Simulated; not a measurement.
**In2Ni3Se2: parallel and opposed starts**

Does In2Ni3Se2 prefer parallel or opposed moments?

Main program and level: unnamed code; LDA; plane-wave spin-polarised DFT, collinear, default PAW files, self-consistent single point.

### 1. Set-up

It takes space group R-3m (No. 166, trigonal). The conventional cell has a = 5.420 Å, b = 5.420 Å, c = 14.152 Å, α = 90.00°, β = 90.00°, γ = 120.00°. Nearest to In lie 6 Ni at 2.83 Å and 6 Se at 3.21 Å. Nearest to In lie 6 Ni at 2.71 Å and 2 Se at 3.07 Å. Nearest to Ni lie 2 Se at 2.27 Å. Se has 3 Ni at 2.27 Å and 4 In at 3.07 to 3.21 Å nearest. Farther neighbours and most contacts between anions are not listed.

### 2. Run 1 (ferro +++)

A self-consistent run from these starting moments shows which magnetic state they lead to.

All moments start parallel, the simplest order.

The input, input.yaml:

```yaml
crystal:
  lattice:
    - [2.7100825649, 1.5646668984, 4.7174557328]
    - [-2.7100825649, 1.5646668984, 4.7174557328]
    - [0.0, -3.1293337967, 4.7174557328]
  atoms:
    - { symbol: In, position: [0.0, 0.0, 0.0] }
    - { symbol: In, position: [0.5, 0.5, 0.5] }
    - { symbol: Ni, position: [0.0, 0.0, 0.5], spin: 1.0 }
    - { symbol: Ni, position: [0.0, 0.5, 0.0], spin: 1.0 }
    - { symbol: Ni, position: [0.5, 0.0, 0.0], spin: 1.0 }
    - { symbol: Se, position: [0.28279148, 0.28279148, 0.28279148] }
    - { symbol: Se, position: [0.71720852, 0.71720852, 0.71720852] }
magnetization:
  spin_polarized: true
kpoints:
  mp_grid: { grid: [8, 8, 8] }
hamiltonian:
  xc: lda
scf:
  occupations: { method: fermi_dirac, width: 0.15 }
  lower_state_search: "off"
checkpoint:
  write: ground.run
  compress: false
  write_wavefunctions: false
  write_every: 100000
```

Command:

```console
> dft run input.yaml --threads 4 --pin off --max-ram 8192MiB --backend cpu --events-out ev --progress --plain --runs-dir out
```

Numbers of over 12 decimals in the logs are rounded to 6 here.

Output:

```text
band count auto-derived: 70 (N_el = 112.0; filled up to band 56; 69 by the electrons, moments and atoms)
Engine: dft, x86_64-unknown-linux-gnu
Pseudopotentials: kind: paw
Pseudopotential: In, paw, valence charge 13, recommended cutoff 420 eV (normal), In.paw
Pseudopotential: Ni, paw, valence charge 18, recommended cutoff 420 eV (normal), Ni.paw
Pseudopotential: Se, paw, valence charge 16, recommended cutoff 420 eV (normal), Se.paw
Functional definition: SPW92
  exchange = slater_x
  correlation = pw_c
Crystal: 7 atoms, lattice volume = 120.023 Å³
Basis set: ecut = 420 eV, 2343 PW (Γ)
Bands: 70, of which v1, the nominal top of the filled ones, is band 56 counted from 1 (55 counted from 0)
Symmetry: 12 space group operations
Space group: R-3m (ITA 166), of the structure as read, at distance tolerance 4.9e-5 Å
Magnetic group: BNS 166.97 (UNI 1327), of the structure as read, at distance tolerance 4.9e-5 Å
k-points: 65 of 512
Non-local potential: In, projectors of the file, l = 0: 2, l = 1: 2, l = 2: 2, l = 3: 2
Non-local potential: Ni, projectors of the file, l = 0: 3, l = 1: 2, l = 2: 3, l = 3: 1
Non-local potential: Se, projectors of the file, l = 0: 2, l = 1: 2, l = 2: 3, l = 3: 1
PAW form: soft (Blöchl's): semilocal exchange-correlation on the pseudo side does not see the compensation charge
PAW frozen core: In, regenerated for the run's functional, and the local potential with it (the file was generated under x = pbe(κ = 0.804, μ = 0.219515), c = pbe(β = 0.066725))
PAW frozen core: Ni, regenerated for the run's functional, and the local potential with it (the file was generated under x = pbe(κ = 0.804, μ = 0.219515), c = pbe(β = 0.066725))
PAW frozen core: Se, regenerated for the run's functional, and the local potential with it (the file was generated under x = pbe(κ = 0.804, μ = 0.219515), c = pbe(β = 0.066725))
PAW one-centre angular grid: In, 590 points (default); XC on 64 Gauss nodes
PAW one-centre angular grid: Ni, 590 points (default); XC on 64 Gauss nodes
PAW one-centre angular grid: Se, 590 points (default); XC on 64 Gauss nodes
Initial density: superposition of atomic densities (chi_scale 0.1, normalization cell, long waves kept (reshape's long-wave potential 0.01 eV rms))
Starting moments: Σ|m| = 3 μB on 3 of 7 sites
Initial wavefunctions: pseudopotential atomic-orbital guess
Functional: x = slater, c = lda
SCF iter   1: F=—  HF=-39017.883642 eV  |F-HF|=—  |Δ(HF+E_count)|=         —  Δρ=1.96e-1 (↑7.11e-2 ↓1.96e-1)  dr2=8.80e1  dr2_m=4.65e0  M=0.205 μB ∫|m|=0.325 μB  β_m=0.30  ethr=3.10e-3  ⟨swp⟩=6.3  Hψ=32368  notcnv=0  defer=110
preconditioner: auto → Kerker (q_TF=auto, 2.697 Å⁻¹)  [metal: Δε(μ)=0.011 eV  Ē_g=13.076 eV  σ=0.150 eV  W_gap=0.02  n_scr=46 (ndim 8)  ℏωp=27.9 eV  f_vac=0.000  D(μ)=2.31/eV (n_scr^D=14)]
spin=Collinear: Kerker preconditioning applied to the charge; magnetization (m = ρ↑ − ρ↓) channel mixes plain (no charge-response kernel on spin).
SCF iter   2: F=—  HF=-39007.172369 eV  |F-HF|=—  |Δ(HF+E_count)|=    1.07e1  Δρ=5.23e-2 (↑5.23e-2 ↓4.26e-2)  dr2=9.22e0  dr2_m=1.52e0  M=0.447 μB ∫|m|=0.655 μB  β_m=0.30  ethr=3.10e-3  ⟨swp⟩=3.7  Hψ=22095  notcnv=0  defer=520
SCF iter   3: F=—  HF=-39005.462530 eV  |F-HF|=—  |Δ(HF+E_count)|=    1.71e0  Δρ=4.61e-2 (↑2.60e-2 ↓4.61e-2)  dr2=8.12e0  dr2_m=9.61e-1  M=0.340 μB ∫|m|=0.520 μB  β_m=0.30  ethr=3.10e-3  ⟨swp⟩=2.2  Hψ=14069  notcnv=0  defer=481
SCF iter   4: F=—  HF=-39004.109613 eV  |F-HF|=—  |Δ(HF+E_count)|=    1.35e0  Δρ=5.49e-2 (↑5.49e-2 ↓3.25e-2)  dr2=6.93e0  dr2_m=1.63e-1  M=0.687 μB ∫|m|=0.862 μB  β_m=0.30  ethr=3.10e-3  ⟨swp⟩=3.2  Hψ=15352  notcnv=0  defer=501
SCF iter   5: F=—  HF=-39003.653058 eV  |F-HF|=—  |Δ(HF+E_count)|=   4.57e-1  Δρ=2.36e-2 (↑1.07e-2 ↓2.36e-2)  dr2=4.99e-1  dr2_m=2.97e-1  M=0.391 μB ∫|m|=0.552 μB  β_m=0.30  ethr=3.10e-3  ⟨swp⟩=3.0  Hψ=12913  notcnv=0  defer=315
SCF iter   6: F=—  HF=-39003.492194 eV  |F-HF|=—  |Δ(HF+E_count)|=   1.61e-1  Δρ=1.84e-2 (↑1.84e-2 ↓5.29e-3)  dr2=3.09e-1  dr2_m=1.39e-1  M=0.414 μB ∫|m|=0.559 μB  β_m=0.30  ethr=4.46e-4  ⟨swp⟩=2.4  Hψ=15174  notcnv=0  defer=408
SCF iter   7: F=—  HF=-39003.465472 eV  |F-HF|=—  |Δ(HF+E_count)|=   2.67e-2  Δρ=1.36e-2 (↑8.11e-3 ↓1.36e-2)  dr2=2.14e-2  dr2_m=1.23e-1  M=0.325 μB ∫|m|=0.454 μB  β_m=0.30  ethr=2.76e-4  ⟨swp⟩=1.6  Hψ=9482  notcnv=0  defer=408
SCF iter   8: F=—  HF=-39003.523398 eV  |F-HF|=—  |Δ(HF+E_count)|=   5.79e-2  Δρ=1.35e-2 (↑5.08e-3 ↓1.35e-2)  dr2=6.93e-2  dr2_m=9.35e-2  M=0.270 μB ∫|m|=0.383 μB  β_m=0.30  ethr=1.91e-5  ⟨swp⟩=2.0  Hψ=17593  notcnv=0  defer=385
Mixer restart at iter 8: flushing history
spin-set hold released at iteration 8 (site moments contracting): the magnetisation degrees of freedom join the quasi-Newton model from the next iteration; the mixer history was flushed
SCF iter   9: F=—  HF=-39003.526850 eV  |F-HF|=—  |Δ(HF+E_count)|=   3.45e-3  Δρ=8.49e-3 (↑6.77e-3 ↓8.49e-3)  dr2=5.01e-3  dr2_m=6.36e-2  M=0.238 μB ∫|m|=0.338 μB  β_m=0.64  ethr=1.91e-5  ⟨swp⟩=2.0  Hψ=10721  notcnv=0  defer=374
SCF iter  10: F=—  HF=-39003.565280 eV  |F-HF|=—  |Δ(HF+E_count)|=   3.84e-2  Δρ=1.37e-2 (↑5.08e-3 ↓1.37e-2)  dr2=2.96e-1  dr2_m=2.12e-2  M=0.126 μB ∫|m|=0.187 μB  β_m=0.18  ethr=4.47e-6  ⟨swp⟩=2.6  Hψ=18264  notcnv=0  defer=374  recentre
SCF iter  11: F=—  HF=-39003.531848 eV  |F-HF|=—  |Δ(HF+E_count)|=   3.34e-2  Δρ=6.28e-3 (↑6.28e-3 ↓4.50e-3)  dr2=2.25e-3  dr2_m=3.18e-2  M=0.177 μB ∫|m|=0.253 μB  β_m=0.48  ethr=4.47e-6  ⟨swp⟩=2.7  Hψ=18766  notcnv=0  defer=394
SCF iter  12: F=—  HF=-39003.536440 eV  |F-HF|=—  |Δ(HF+E_count)|=   4.59e-3  Δρ=6.09e-4 (↑6.09e-4 ↓1.90e-4)  dr2=6.78e-4  dr2_m=8.06e-5  M=0.011 μB ∫|m|=0.017 μB  β_m=0.53  ethr=2.01e-6  ⟨swp⟩=2.5  Hψ=18363  notcnv=0  defer=399
SCF iter  13: F=—  HF=-39003.536426 eV  |F-HF|=—  |Δ(HF+E_count)|=   1.35e-5  Δρ=2.27e-4 (↑1.77e-4 ↓2.27e-4)  dr2=5.98e-5  dr2_m=2.64e-6  M=0.002 μB ∫|m|=0.004 μB  β_m=0.76  ethr=6.05e-7  ⟨swp⟩=1.8  Hψ=9804  notcnv=0  defer=399
SCF iter  14: F=—  HF=-39003.536553 eV  |F-HF|=—  |Δ(HF+E_count)|=   1.27e-4  Δρ=1.66e-4 (↑7.75e-5 ↓1.66e-4)  dr2=3.82e-5  dr2_m=2.84e-6  M=0.002 μB ∫|m|=0.003 μB  β_m=0.76  ethr=5.34e-8  ⟨swp⟩=2.0  Hψ=16066  notcnv=0  defer=399
SCF iter  15: F=—  HF=-39003.536557 eV  |F-HF|=—  |Δ(HF+E_count)|=   4.17e-6  Δρ=4.65e-5 (↑1.31e-5 ↓4.65e-5)  dr2=1.76e-6  dr2_m=7.24e-7  M=0.001 μB ∫|m|=0.002 μB  β_m=0.81  ethr=3.41e-8  ⟨swp⟩=2.0  Hψ=14455  notcnv=0  defer=399
iter 16 did not close the SCF: its close was put off for a magnetic moment that had not settled (scf_convergence_deferred on its scf_iter line)
SCF iter  16: F=-39003.536557 eV  HF=-39003.536557 eV  |F-HF|=2.06e-8  |Δ(HF+E_count)|=   1.82e-7  Δρ=3.14e-6 (↑2.84e-6 ↓3.14e-6)  dr2=2.38e-8  dr2_m=3.86e-9  M=0.000 μB ∫|m|=0.000 μB  β_m=0.90  ethr=8.93e-11  ⟨swp⟩=2.0  Hψ=25613  notcnv=0
SCF iter  17: F=-39003.536557 eV  HF=-39003.536557 eV  |F-HF|=9.02e-10  |Δ(HF+E_count)|=  8.15e-10  Δρ=5.03e-7 (↑5.00e-7 ↓5.03e-7)  dr2=1.62e-9  dr2_m=5.12e-11  M=-0.000 μB ∫|m|=0.000 μB  ethr=2.13e-11  ⟨swp⟩=1.9  Hψ=21596  notcnv=0
WARN: the starting moments were not kept: the SCF closed with an absolute magnetisation of 1.0e-5 μB, where they sum to 3 μB in size (3 sites). That is at most 0.1 of that sum. Measured as dr2_m measures the in/out step, that magnetisation stands 4.4e-11 eV from none, at or under the dr2_threshold of 1.0e-7 eV: it is no larger than a step whose dr2_m would equal this threshold. The system may hold no moment; this SCF [...]
SCF 1 converged in 17 iterations: F = -39003.536557 eV  dr2 = 1.62e-9
  greatest PAW one-centre occupation: 1.002 electrons in one spin orbital (limit 2), on the Ni atom at site 3 (counted from 0), in its partial waves of l = 1
SCF converged after 17 iterations
Magnetization: -0.0000 μB (56.0000 up, 56.0000 down)
Absolute magnetization: 0.0000 μB (∫|ρ↑−ρ↓|, with the PAW one-centre terms)
Spin contamination: 0.0000 ħ² per cell (⟨S²⟩ above its minimum at these occupations)
Per-site moments (μB) at R_I (Å): [(1.071240197419205e-7, 1.167585), (9.245297780119683e-8, 1.117909), (-2.0857495678906853e-6, 0.936028), (-2.0857495673899423e-6, 0.936028), (-2.0857495679881517e-6, 0.936028), (3.884725705745573e-7, 0.936028), (3.884725708314477e-7, 0.936028)]
Free energy (F): -39003.536557 eV
Harris-Foulkes:  -39003.536557 eV  (|F-HF|=9.02e-10)
Internal energy: -39003.266691 eV  (E = F + TS)
E sigma→0 (E₀):  -39003.401624 eV
Entropy (-TS):   -0.269866 eV (-38.552 meV/atom)
Fermi energy:    13.042156 eV
--- Per-component energies (eV) ---
  E_band       = -1731.414009
  E_kinetic    = 1583.082989
  E_local      = -20038.978550  (includes V_loc(G=0)·N_el)
  E_nonlocal   = 1493.568765
  E_hartree    = 8870.577382
  E_xc         = -889.622812
  E_vxc        = -729.754638  (∫ρ·V_xc dr)
  E_paw        = -16387.110301  (= ΣΔE_a)
  E_vpaw       = -1780.489534  (= ΣTr[D̂ρ^β])
  E_aug_tail   = 0.000201  (compensation charges beyond the density's cutoff)
  E_ewald      = -13641.090526
  E_core_change = 6.306159  (= ΣΔE_core)
  E_smearing   = -0.269866  (= −TS)
  E_closure    = 0.000000  (closes the sum)
  Σ components = -39003.536557   (vs F -39003.536557, Δ=0.00e0)
```

Elapsed: 28 s, on 4 threads of Intel Xeon Platinum 8488C (Sapphire Rapids), shared host; peak memory 1.1 GiB; 86 s of CPU time.

The site moment vanishes on all atoms.

The run ends non-magnetic by the rule used here (no moment over 0.15 μB; the largest is 0.000).

### 3. Order 2, typed as ferri ++−

Now an order with opposed moments, at the same cutoff and smearing.

Changes to input.yaml since step 2:

```diff
@@ -10,3 +10,3 @@
     - { symbol: Ni, position: [0.0, 0.5, 0.0], spin: 1.0 }
-    - { symbol: Ni, position: [0.5, 0.0, 0.0], spin: 1.0 }
+    - { symbol: Ni, position: [0.5, 0.0, 0.0], spin: -1.0 }
     - { symbol: Se, position: [0.28279148, 0.28279148, 0.28279148] }
```

Output:

```text
[...]
Crystal: 7 atoms, lattice volume = 120.023 Å³
Basis set: ecut = 420 eV, 2343 PW (Γ)
Bands: 70, of which v1, the nominal top of the filled ones, is band 56 counted from 1 (55 counted from 0)
Symmetry: 4 space group operations
[...]
k-points: 150 of 512
[...]
Starting moments: Σ|m| = 3 μB on 3 of 7 sites
[...]
SCF iter   1: F=—  HF=-39017.891905 eV  |F-HF|=—  |Δ(HF+E_count)|=         —  Δρ=1.65e-1 (↑1.27e-1 ↓1.65e-1)  dr2=8.80e1  dr2_m=4.61e0  M=0.068 μB ∫|m|=0.324 μB  β_m=0.30  ethr=3.10e-3  ⟨swp⟩=5.9  Hψ=73079  notcnv=0  defer=365
[...]
SCF iter  19: F=-39003.536557 eV  HF=-39003.536557 eV  |F-HF|=5.78e-8  |Δ(HF+E_count)|=  4.07e-10  Δρ=4.18e-6 (↑4.18e-6 ↓3.72e-6)  dr2=5.86e-8  dr2_m=9.19e-11  M=0.000 μB ∫|m|=0.000 μB  ethr=4.28e-11  ⟨swp⟩=1.5  Hψ=44516  notcnv=0
[...]
SCF 1 converged in 19 iterations: F = -39003.536557 eV  dr2 = 5.86e-8
[...]
SCF converged after 19 iterations
Magnetization: 0.0000 μB (56.0000 up, 56.0000 down)
Absolute magnetization: 0.0000 μB (∫|ρ↑−ρ↓|, with the PAW one-centre terms)
[...]
Per-site moments (μB) at R_I (Å): [(-7.257091797587364e-9, 1.167585), (-2.062954338939834e-8, 1.117909), (-4.035236364657479e-7, 0.936028), (-4.0352363683900997e-7, 0.936028), (4.412796989934879e-6, 0.936028), (-4.326774727886677e-8, 0.936028), (-4.326774697039291e-8, 0.936028)]
Free energy (F): -39003.536557 eV
[...]
Internal energy: -39003.266687 eV  (E = F + TS)
E sigma→0 (E₀):  -39003.401622 eV
Entropy (-TS):   -0.269870 eV (-38.553 meV/atom)
Fermi energy:    13.042177 eV
[...]
```

The job ended after 48 s (4 threads; peak memory 1.8 GiB).

The site moment vanishes on all atoms.

The run ends non-magnetic by the rule used here (no moment over 0.15 μB; the largest is 0.000).

### 4. Summary of results

| Item | Value |
| --- | --- |
| lowest state found | non-magnetic |
| starts that kept a moment | 0 of 2 |

**Reading.** None of the 2 starts keeps a moment, so these runs find no magnetism at this level; orders in larger cells may still exist. The runs' energies spread over under 0.001 meV an atom.

**Limits.** Only free energies at a smearing of 0.15 eV are compared; with states at the Fermi level the differences shift at zero width. Only 1 distinct collinear end states were compared; further patterns, canted and longer-period orders are not in the ranking. The cell is a computed entry of a database, at its computed volume; whether it is the phase that this substance takes at low temperature was not checked, so the results belong to this structure alone. The program's own search for lower states was off in the run that this rests on. This state has no gap, for one spin at least. Whether the real crystal is a metal was not checked: correlation or a distortion that this level or cell lacks can open a gap in such compounds.

[Logs and program files are shortened in this print: banners, set-up blocks, solver, clock and traceback lines can be left out without a mark of their own.]

[Logs are printed without paths, hosts, clocks, repeated set-up lines and the standing remarks that a program may print on its own settings, such as how far it seeks lower states.]

[Hosts, paths, dates, database ids (printed as entryN), source tags and the programs' standing remarks are cut or masked in the printed files.]

[Where a cell is said to come from a database of computed structures, the database is the Materials Project.]
